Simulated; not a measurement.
**Formation energy and levels of the vacancy V_Al in AlH3 (R-3c)**

Aim: at which Fermi levels does V_Al in AlH3 (R-3c) change its charge? The model is a cell of 64 host atoms with 1 Al taken out.

Main program and level: unnamed code; place-levels on PBEsol runs: charge-transition levels and formation energies with image-charge correction and potential alignment at the atomic sites.

**1. Set-up**

The cell holds 63 atoms: 15 Al and 48 H. Cell: a = 9.317 Å, b = 9.317 Å, c = 9.317 Å, α = 55.6°, β = 55.6°, γ = 55.6°. It derives from AlH3 (space group R-3c). Nearest the centre at fractional (0.500, 0.500, 0.500): H23 at 1.72 Å, H28 at 1.72 Å, H38 at 1.72 Å, H13 at 1.72 Å, H56 at 1.72 Å, H43 at 1.72 Å, H39 at 3.09 Å, H21 at 3.09 Å.

Structure file:

```xyz
63
Lattice="4.3455 2.5088 7.8505 -4.3455 2.5088 7.8505 0.0000 -5.0177 7.8505" Properties=species:S:1:pos:R:3 pbc="T T T"
Al    0.0000    0.0000    5.8878
Al    0.0000    0.0000    0.0000
H    -0.7552    1.2008    4.9065
H     1.4175    0.0536    4.9065
H     0.6623    1.2544    6.8691
H    -1.4175   -0.0536    6.8691
H     0.7552   -1.2008    6.8691
H    -0.6623   -1.2544    4.9065
Al    0.0000   -2.5088    9.8131
Al    0.0000   -2.5088    3.9252
H    -0.7552   -1.3081    8.8318
H     1.4175   -2.4552    8.8318
H     0.6623   -1.2544   10.7944
H    -1.4175   -2.5625   10.7944
H     0.7552   -3.7096   10.7944
H    -0.6623   -3.7633    8.8318
Al   -2.1727    1.2544    9.8131
Al   -2.1727    1.2544    3.9252
H    -2.9279    2.4552    8.8318
H    -0.7552    1.3081    8.8318
H    -1.5104    2.5088   10.7944
H    -3.5902    1.2008   10.7944
H    -1.4175    0.0536   10.7944
H    -2.8350    0.0000    8.8318
Al   -2.1727   -1.2544   13.7383
Al   -2.1727   -1.2544    7.8505
H    -2.9279   -0.0536   12.7570
H    -0.7552   -1.2008   12.7570
H    -1.5104    0.0000   14.7196
H    -3.5902   -1.3081   14.7196
H    -1.4175   -2.4552   14.7196
H    -2.8350   -2.5088   12.7570
Al    2.1727    1.2544    9.8131
Al    2.1727    1.2544    3.9252
H     1.4175    2.4552    8.8318
H     3.5902    1.3081    8.8318
H     2.8350    2.5088   10.7944
H     0.7552    1.2008   10.7944
H     2.9279    0.0536   10.7944
H     1.5104    0.0000    8.8318
Al    2.1727   -1.2544   13.7383
Al    2.1727   -1.2544    7.8505
H     1.4175   -0.0536   12.7570
H     3.5902   -1.2008   12.7570
H     2.8350    0.0000   14.7196
H     0.7552   -1.3081   14.7196
H     2.9279   -2.4552   14.7196
H     1.5104   -2.5088   12.7570
Al    0.0000    2.5088   13.7383
Al    0.0000    2.5088    7.8505
H    -0.7552    3.7096   12.7570
H     1.4175    2.5625   12.7570
H     0.6623    3.7633   14.7196
H    -1.4175    2.4552   14.7196
H     0.7552    1.3081   14.7196
H    -0.6623    1.2544   12.7570
Al    0.0000    0.0000   17.6635
H    -0.7552    1.2008   16.6822
H     1.4175    0.0536   16.6822
H     0.6623    1.2544   18.6448
H    -1.4175   -0.0536   18.6448
H     0.7552   -1.2008   18.6448
H    -0.6623   -1.2544   16.6822
```

Known beforehand: the electronic dielectric constant, (4.97, 4.97, 5.17), and the static one, (11.61, 11.61, 14.44), computed on the host (DFPT, PBEsol).

The cell's shortest repeat is 8.7 Å.

**2. The runs of each charge state**

A transition level is the Fermi level at which two charge states cost the same, so each charge needs its own total energy, at its own relaxed structure.

Each atom starts 0.05 Å or so off its site in a random direction: a symmetric start keeps its symmetry, and would miss off-centre moves and Jahn–Teller distortions. Forces are taken at the zone centre alone. The cell holds 3 electrons more than the neutral one, with a uniform background that keeps it neutral on the whole.

One of the inputs; charge, spin and start change from state to state.

File qm3.relax/input.yaml:

```yaml
crystal:
  lattice:
    - [2.17272665, 1.25442433, 3.92522727]
    - [-2.17272665, 1.25442433, 3.92522727]
    - [0.0, -2.50884862, 3.92522728]
  atoms:
    - { symbol: Al, position: [0.5, 0.5, 0.5] }
    - { symbol: Al, position: [0.0, 0.0, 0.0] }
    - { symbol: H, position: [0.40241194, 0.75, 0.09758806] }
    - { symbol: H, position: [0.75, 0.09758806, 0.40241194] }
    - { symbol: H, position: [0.90241194, 0.59758806, 0.25] }
    - { symbol: H, position: [0.25, 0.90241194, 0.59758806] }
    - { symbol: H, position: [0.59758806, 0.25, 0.90241194] }
    - { symbol: H, position: [0.09758806, 0.40241194, 0.75] }
  supercell: [2, 2, 2]
  defects: [{ vacancy: 57 }]
total_charge: -3
basis:
  ecutwfc: 420
  xc_grid: 2
hamiltonian:
  xc: pbesol
kpoints:
  mp_grid: { grid: [1, 1, 1] }
scf:
  occupations: { method: fixed }
  max_iter: 100
output:
  forces: true
  charged_corrections:
    epsilon: [4.97, 4.97, 5.17]
    static_epsilon: [11.61, 11.61, 14.44]
relax:
  f_tol: 0.01
  max_steps: 80
  random_displacement: { amplitude: 0.05, seed: 2639 }
checkpoint:
  write: "../qm3.relax.run"
  compress: false
  write_wavefunctions: true
  write_every: 100000
```

Launch:

```console
$ dft run input.yaml --threads 2 --pin off --max-ram 3768MiB --backend cpu --events-out ev --progress --plain --runs-dir out
```

The relaxed structure is kept and the sampling changed to a 2×2×2 shifted mesh.

The run of this state that the levels use, under PBEsol:

File qm3.point/input.yaml:

```yaml
crystal:
  checkpoint: "../qm3.relax.run"
  host: checkpoint
total_charge: -3
basis:
  ecutwfc: 420
  xc_grid: 2
hamiltonian:
  xc: pbesol
kpoints:
  mp_grid: { grid: [2, 2, 2], shift: [0.5, 0.5, 0.5] }
scf:
  occupations: { method: fermi_dirac, width: 0.01 }
  max_iter: 100
output:
  forces: true
  eigenvalues: true
  charged_corrections:
    epsilon: [4.97, 4.97, 5.17]
    static_epsilon: [11.61, 11.61, 14.44]
    defect_position: [0.5, 0.5, 0.5]
  eigenstates: { localisation: true }
  populations: true
checkpoint:
  read: "../qm3.relax.run"
  write: "../qm3.point.run"
  compress: false
  write_wavefunctions: false
  write_every: 100000
```

Relaxations under PBEsol at the zone centre alone; times on 2 threads of Arm Neoverse V1, shared host:

| charge | moment (μB) | occupations | outcome | steps | largest displacement against the far atoms (Å) | time |
| --- | --- | --- | --- | --- | --- | --- |
| −3 | 0 | fixed | converged | 6 | 0.17 | 14 s |
| −2 | 1 | fixed | not converged | - | - | 57 s |
| −2 | 1 | fermi-dirac | converged | 30 | 2.22 | 2.7 min |
| −1 | 0 | fixed | not converged | - | - | 13 s |
| −1 | 0 | fermi-dirac | converged | 19 | 2.37 | 48 s |
| −1 | 2 | fixed | converged | 30 | 2.23 | 2.6 min |
| 0 | 1 | fixed | converged | 32 | 2.27 | 3.5 min |
| 0 | 3 | fixed | not converged | - | - | 47 s |
| 0 | 3 | fermi-dirac | converged | 51 | 2.21 | 4.3 min |
| +1 | 0 | fixed | converged | 27 | 2.59 | 60 s |
| +1 | 2 | fixed | converged | 35 | 2.56 | 3 min |

Single points under PBEsol at a 2×2×2 shifted mesh; times on 2 threads of Arm Neoverse V1, shared host:

```
charge  moment (μB)  occupations    outcome  time
    −3            0  fermi-dirac  converged  25 s
    −2            1  fermi-dirac  converged  64 s
    −1            0  fermi-dirac  converged  26 s
    −1            2  fermi-dirac  converged  69 s
     0            1  fermi-dirac  converged  64 s
     0            3  fermi-dirac  converged  62 s
    +1            0  fermi-dirac  converged  24 s
    +1            2  fermi-dirac  converged  64 s
```

Distances (Å) from the ideal centre to the nearest atoms after relaxation with PBEsol:

```csv
charge,moment (μB),1.,2.,3.,4.,5.,6.
−3,0,H 1.86,H 1.86,H 1.86,H 1.86,H 1.86,H 1.86
−2,1,H 1.36,H 1.71,H 1.73,H 1.79,H 1.86,H 1.87
−1,0,H 1.36,H 1.73,H 1.75,H 1.82,H 1.85,H 1.88
−1,2,H 1.47,H 1.59,H 1.67,H 1.79,H 1.79,H 1.82
0,1,H 1.32,H 1.68,H 1.73,H 1.73,H 1.75,H 1.88
0,3,H 1.38,H 1.40,H 1.50,H 1.58,H 1.73,H 1.77
+1,0,H 1.43,H 1.46,H 1.75,H 1.76,H 1.78,H 1.88
+1,2,H 1.41,H 1.54,H 1.64,H 1.71,H 1.84,H 1.88
```

**3. place-levels, PBEsol**

A charged cell interacts with its images and the background, and its potential has another zero than the host's. place-levels removes the first by a point-charge model, screened by the static dielectric constant since the ions have relaxed around the charge, and the second by comparing potentials at atoms far from the defect.

The host is a run of the defect-free crystal in the same cutoffs, grids and k-points, so that basis and sampling errors cancel in part in the differences. The host is run in a cell of 8 atoms on a matching mesh. Its band edges are searched through the zone by a band path, so the gap is smaller than, or equal to, that on the mesh. Chemical potentials are energies per atom of Al (fcc), run with the same functional and cutoff.

File levels.point.yaml:

```yaml
host:
  run: host.point.run
states: [qm3.point.run, qm2_M1.point.run, qm1.point.run, qm1_M2.point.run, q0_M1.point.run, q0_M3.point.run, qp1.point.run, qp1_M2.point.run]
geometry_from:
  qm3.point.run: qm3.relax.run
  qm2_M1.point.run: qm2_M1.relax_smeared.run
  qm1.point.run: qm1.relax_smeared.run
  qm1_M2.point.run: qm1_M2.relax.run
  q0_M1.point.run: q0_M1.relax.run
  q0_M3.point.run: q0_M3.relax_smeared.run
  qp1.point.run: qp1.relax.run
  qp1_M2.point.run: qp1_M2.relax.run
  host.point.run: host.relax.run
chemical_potentials:
  Al:
    energy: -524.553864
    dataset: <sha256 of the dataset>
```

Launch:

```console
$ dft place-levels levels.point.yaml -- --threads 2 --pin off --max-ram 3768MiB
```

Numbers of over 12 decimals in the logs are rounded to 6 here.

What it wrote:

```text
[... repeated set-up lines and file paths are left out, and long positions are rounded to six places ...]
(+1/0) 2.428 eV above the valence edge (+3.016 eV without the band-filling correction), in the conduction band; not on the lower envelope
(0/-1) 2.162 eV above the valence edge (+1.573 eV without the band-filling correction), 0.165 eV under the conduction edge; not on the lower envelope
(-1/-2) 2.335 eV above the valence edge (+3.458 eV without the band-filling correction), in the conduction band
(-2/-3) 3.878 eV above the valence edge (+2.755 eV without the band-filling correction), in the conduction band
(+1/-1) 2.295 eV above the valence edge, 0.032 eV under the conduction edge: charges between them are lowest nowhere
formation energy of charge +1: +0.641 eV with the Fermi level at the valence edge
formation energy of charge 0: +3.068 eV with the Fermi level at the valence edge
formation energy of charge -1: +5.230 eV with the Fermi level at the valence edge
formation energy of charge -2: +7.565 eV with the Fermi level at the valence edge
formation energy of charge -3: +11.443 eV with the Fermi level at the valence edge
  edges by pbesol, gap 2.327 eV; the host is sampled to repeats of 17.38 Å
  the defect's cells are sampled to repeats of 17.38 Å, like sampling
  charge +1: -8620.3803 eV with its correction of -0.153 eV, at epsilon [11.61, 11.61, 14.44], aligned at sites: -0.3612 eV, mean over 9 atomic sites at or beyond 4.35 Å from the defect at [0.5000, 0.5000, 0.5000], with +0.000000 for the charge's moments and [...]
  charge 0: +0.000 eV for its dipole among its images, +0.000 omitted
  charge -1: -8612.6321 eV with its correction of +0.585 eV, at epsilon [11.61, 11.61, 14.44], aligned at sites: -0.3772 eV, mean over 9 atomic sites at or beyond 4.35 Å from the defect at [0.5000, 0.5000, 0.5000], with +0.000000 for the charge's moments and [...]
  charge -2: -8607.5945 eV with its correction of +1.228 eV, at epsilon [11.61, 11.61, 14.44], aligned at sites: -0.1982 eV, mean over 9 atomic sites at or beyond 4.35 Å from the defect at [0.5000, 0.5000, 0.5000], with +0.000000 for the charge's moments and [...]
  charge -3: -8603.2601 eV with its correction of +3.062 eV, at epsilon [11.61, 11.61, 14.44], aligned at sites: -0.3966 eV, mean over 9 atomic sites at or beyond 4.35 Å from the defect at [0.5000, 0.5000, 0.5000], with +0.000000 for the charge's moments and [...]
  charge +1: states[7] (qp1_M2.point.run) stands 2.278 eV higher, with a moment of 2.00 μB against 0.00
  charge 0: states[5] (q0_M3.point.run) stands 2.098 eV higher, with a moment of 3.00 μB against 1.00
  states[5] (q0_M3.point.run): levels filled in part (TS 0.001 eV): its energy is of no whole electron's
  charge -1: states[3] (qm1_M2.point.run) stands 1.760 eV higher, with a moment of 2.00 μB against 0.00
  of states[6] (qp1.point.run): how wide its charge is, is not read beside other atoms or cores, and a band state would take no correction. [...]
  of states[4] (q0_M1.point.run): a band-filling correction moves a carrier to the host's band edge, which changes its energy by -0.589 eV; [...]
  of states[2] (qm1.point.run): how wide its charge is, is not read beside other atoms or cores, and a band state would take no correction. [...]
  of states[1] (qm2_M1.point.run): how wide its charge is, is not read beside other atoms or cores, and a band state would take no correction. [...]
  of states[0] (qm3.point.run): how wide its charge is, is not read beside other atoms or cores, and a band state would take no correction. [...]
  of states[7] (qp1_M2.point.run): how wide its charge is, is not read beside other atoms or cores, and a band state would take no correction. [...]
  of states[5] (q0_M3.point.run): its alignment with the host at atomic sites is doubtful: the mean over the far sites moves by +0.0627 eV from their farther parts to their nearer, more than 0.05 eV. [...]
  of states[3] (qm1_M2.point.run): how wide its charge is, is not read beside other atoms or cores, and a band state would take no correction. [...]
```

It took 0.44 s on 2 threads of Arm Neoverse V1, shared host.

[end of part 1 of 2]

[Logs are printed without paths, hosts, clocks, repeated set-up lines and the standing remarks that a program may print on its own settings, such as how far it seeks lower states.]

[Hosts, paths, dates, database ids (printed as entryN), source tags and the programs' standing remarks are cut or masked in the printed files.]

[Where a table of states has a column of steps, it counts the stored structures, which are thinned; the runs took as many ionic steps or more.]

[A defect's name tells the site on which it was built; relaxed atoms can leave that site.]

[For some hosts the program warned that the k-mesh of the response run may be too coarse for force constants and the static dielectric constant; such warnings are not shown here.]
